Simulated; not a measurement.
# CeO2 (Fm-3m): from the cell to its phonons, part 2 of 2

How does CeO2 (Fm-3m) vibrate, and is this structure a minimum?

DFT PBEsol+U, scalar-relativistic, plane waves, PAW.

So far. Step 3 (Relaxation): Little changed from the start: no atom moved by 0.005 Å and no cell edge by 0.1 %. The relaxed cell has a = 5.409 Å (conventional setting).

**4. Tight relaxation**

Phonons need a cell at rest on their own settings, so the relaxation is repeated with tight tolerances on forces and stress on the k mesh and occupations of the first response run.

File input.yaml:

```yaml
crystal:
  lattice:
    - [0.0, 2.7045470875, 2.7045470875]
    - [2.7045470875, 0.0, 2.7045470875]
    - [2.7045470875, 2.7045470875, 0.0]
  atoms:
    - { symbol: Ce, position: [0.0, 0.0, 0.0] }
    - { symbol: O, position: [0.25, 0.25, 0.25] }
    - { symbol: O, position: [0.75, 0.75, 0.75] }
kpoints:
  mp_grid: { grid: [8, 8, 8] }
hamiltonian:
  xc: pbesol
  hubbard: { sites: [{ species: Ce, l: f, u_eff: 5.0 }] }
scf:
  occupations: { method: fixed }
output:
  forces: true
  stress: true
  eigenvalues: true
relax:
  adjacent_minimum: "off"
  f_tol: 0.001
  max_steps: 60
  cell: { stress_tol: 0.01 }
```

Launch:

```console
$ dft run input.yaml --threads 4 --pin off --max-ram 7168MiB --backend cpu --events-out ev --progress --plain --runs-dir out
```

Numbers of over 12 decimals in the logs are rounded to 6 here.

What it wrote:

```text
[...]
Crystal: 3 atoms, lattice volume = 39.565 Å³
Basis set: ecut = 420 eV, 749 PW (Γ), exchange–correlation on 54×54×54 points (8 copies of the dense FFT grid, shifted against one another)
Bands: 16, of which v1, the nominal top of the filled ones, is band 12 counted from 1 (11 counted from 0)
Symmetry: 48 space group operations
[...]
k-points: 29 of 512
[...]
Occupation matrices written to <dir>
--- Relaxed structure (1 steps of the walk, 1 accepted, 1 SCFs on fresh bases) ---
[...]
cell:  # Å, volume = 39.5652 Å³
    - [0.0, 2.7045470875, 2.7045470875]
    - [2.7045470875, 0.0, 2.7045470875]
    - [2.7045470875, 2.7045470875, 0.0]
  atoms:
    - { symbol: Ce, position: [0.0, 0.0, 0.0] }
    - { symbol: O, position: [0.25, 0.25, 0.25] }
    - { symbol: O, position: [0.75, 0.75, 0.75] }
[key lines of the parts left out:]
SCF converged after 6 iterations
Free energy (F): -7609.960977 eV
Fermi energy:    11.415969 eV
P = ⅓ Tr σ = 0.0070 GPa (0.070 kbar)
```

Wall time 1.9 s (4 threads of Arm Neoverse V2, shared host); peak memory 0.34 GiB; 6 s of CPU time.

Little changed from the start: no atom moved by 0.005 Å and no cell edge by 0.1 %.

This step gave:

```yaml
pressure: 0.007036 GPa
```

The forces vanish by symmetry and the pressure is 0.007 GPa, within the tolerances set. The cell now holds 13.19 Å³/atom.

**5. Linear response at the zone centre**

The zone centre is the only wavevector solved here; it holds the modes that light can see, as far as symmetry allows. No field response is asked.

input.yaml, the sections that differ from step 4:

```yaml
scf:
  occupations: { method: fixed }
  convergence: { dr2_threshold: 1.0e-10 }
output:
  eigenvalues: true
phonons:
  method: dfpt
# crystal, kpoints, hamiltonian: as in step 4
# relax: removed
```

What it wrote:

```text
[...]
Crystal: 3 atoms, lattice volume = 39.565 Å³
Basis set: ecut = 420 eV, 749 PW (Γ), exchange–correlation on 54×54×54 points (8 copies of the dense FFT grid, shifted against one another)
Bands: 16, of which v1, the nominal top of the filled ones, is band 12 counted from 1 (11 counted from 0)
Symmetry: 48 space group operations
k-points: 95 of 512 (irreducible under 4 space group operations, time reversal used)
[...]
SCF iter   1: F=—  HF=-7614.081028 eV  |F-HF|=—  |Δ(HF+E_count)|=         —  Δρ=2.14e-1  dr2=1.05e1  ethr=3.10e-3  ⟨swp⟩=3.0  Hψ=6736  notcnv=0  defer=55
[...]
SCF iter  14: F=-7609.960977 eV  HF=-7609.960977 eV  |F-HF|=9.19e-11  |Δ(HF+E_count)|=   4.01e-9  Δρ=5.02e-7  dr2=8.73e-11  ethr=1.00e-12  ⟨swp⟩=11.4  Hψ=13854  notcnv=0
SCF 1 converged in 14 iterations: F = -7609.960977 eV  dr2 = 8.73e-11
[...]
NSCF: frozen V_eff on 29 k-points
[...]
DFPT response loops at q = (0, 0, 0) (fractional): preconditioner auto → none (the input reference at scf.mixing.eps_inf says where Resta's filter doesn't serve); β = 0.50; Anderson in place of MSR1; while a model of the screening serves, it and β = 1 on shorter waves in the place of filter and β
SCF converged after 14 iterations
Free energy (F): -7609.960977 eV
[...]
Internal energy: -7609.960977 eV  (E = F + TS)
E sigma→0 (E₀):  -7609.960977 eV
Fermi energy:    11.415972 eV
[...]
--- Band table (eV; the first three rows and the last of 95) ---
  k-point 0: bands = [... 8 lower, 7.2938, 10.9412, 10.9412, 10.9412, 13.9052, 14.2280, 14.2280, 14.2280]
  k-point 1: bands = [... 8 lower, 7.7063, 10.7543, 10.8412, 10.8412, 13.9237, 14.2091, 14.2091, 14.2291]
  k-point 2: bands = [... 8 lower, 8.6838, 10.4073, 10.6694, 10.6694, 13.9740, 14.1445, 14.1445, 14.2318]
  k-point 94: bands = [... 8 lower, 10.2637, 10.2637, 10.6171, 10.7453, 13.8980, 14.0418, 14.0418, 14.2527]
Occupation matrices written to <dir>
--- Phonons (Γ-DFPT): 2 representative perturbations + reference (Σ response iterations 19) ---
  ASR residual: 3.246e-4 → 0.000e0 eV/Å²; symmetrization residual: 6.696e-8 eV/Å²
  ASR residual per site (eV/Å²): 1.28e-4 3.25e-4 3.25e-4
  Γ frequencies (cm⁻¹): 0.00 0.00 0.00 279.97 279.97 279.97 447.59 447.59 447.59
  non-analytic LO–TO correction: not included (Born effective charges unavailable; polar crystals: no LO–TO splitting at Γ)
```

Elapsed: 8.7 s, on 4 threads; peak memory 0.81 GiB; 30 s of CPU time.

Numbers from this step:

| Property | Result |
| --- | --- |
| sum-rule residual before enforcement | 3.25e-4 eV/Å² |
| point group | m-3m |
| highest optical mode at the zone centre (no LO-TO term) | 447.6 cm⁻¹ |
| lowest optical zone-centre mode | 280.0 cm⁻¹ |

Without the LO-TO term. Patterns of degenerate modes are one choice out of their space. The modes at Γ (shares of kinetic energy by element, %):

| mode | frequency (cm⁻¹) | symmetry | Ce % | O % |
| --- | --- | --- | --- | --- |
| 1 | 0.0 | acoustic | 81 | 19 |
| 2 | 0.0 | acoustic | 81 | 19 |
| 3 | 0.0 | acoustic | 81 | 19 |
| 4 | 280.0 | T1u | 19 | 81 |
| 5 | 280.0 | T1u | 19 | 81 |
| 6 | 280.0 | T1u | 19 | 81 |
| 7 | 447.6 | T2g | 0 | 100 |
| 8 | 447.6 | T2g | 0 | 100 |
| 9 | 447.6 | T2g | 0 | 100 |

Displacements in mode 5 (280.0 cm⁻¹), the largest set to 1:
```
Ce1 -0.23  0.00  0.00
O2   1.00  0.00  0.00
O3   1.00  0.00  0.00
```

Displacements in mode 9 (447.6 cm⁻¹), the largest set to 1:
```
Ce1  0.00  0.00  0.00
O2   1.00  0.46  0.72
O3  -1.00 -0.46 -0.72
```

Before it was imposed, the acoustic sum rule was missed by 3.2e-4 eV/Å². Small misses are needed for a sound result but don't prove that mesh and cutoff are converged. The lowest optical mode is real, 280 cm⁻¹.

**6. What came out**

| Property | Result |
| --- | --- |
| space group after relaxation (within 0.01 Å) | Fm-3m |
| volume per atom | 13.2 Å³ |
| gap on the k-mesh | 2.39 eV |
| highest optical mode at the zone centre (no LO-TO term) | 448 cm⁻¹ |
| lowest optical zone-centre mode | 280 cm⁻¹ |
| imaginary modes at Γ (the only wavevector solved) | none |

What this shows: The structure is stable against zone-centre distortions, since no mode there is imaginary; other wavevectors were not solved, so zone-boundary instabilities are untested. Without the field, the optical modes at Γ span 280 to 448 cm⁻¹. No dispersion was computed. The highest mode in this list at Γ, 447.6 cm⁻¹, is mostly motion of O (100 % of the kinetic energy). Spin-orbit coupling is left out, which can matter for the heavy elements here. These are harmonic frequencies at zero temperature: anharmonic shifts, linewidths and thermal expansion are left out.

Calculation against experiment:

| quantity | measured | PBEsol+U, PAW |
| --- | --- | --- |
| lattice constant a (Å) | 5.41168 | 5.409 (-0.0 %) |
| Raman mode, F2g (cm⁻¹) | 465 | 448 (-3.7 %) |

Measured values from pmc:5294393 (2017) and arxiv:1205.3334 (2012).

How well it matches: The lattice constant a matches within 0.05 %: good agreement. The Raman mode is off by -3.7 %: fair agreement. The grades are ours: good and fair within 0.7 and 1.5 % for the lattice constant a and 3 and 7 % for the Raman mode. Zero-point motion and thermal expansion (measured at up to 300 K) are not in the computed lattice constants and Raman mode.

[Logs are printed without paths, hosts, clocks, repeated set-up lines and the standing remarks that a program may print on its own settings, such as how far it seeks lower states.]

[Hosts, paths, dates, database ids (printed as entryN), source tags and the programs' standing remarks are cut or masked in the printed files.]
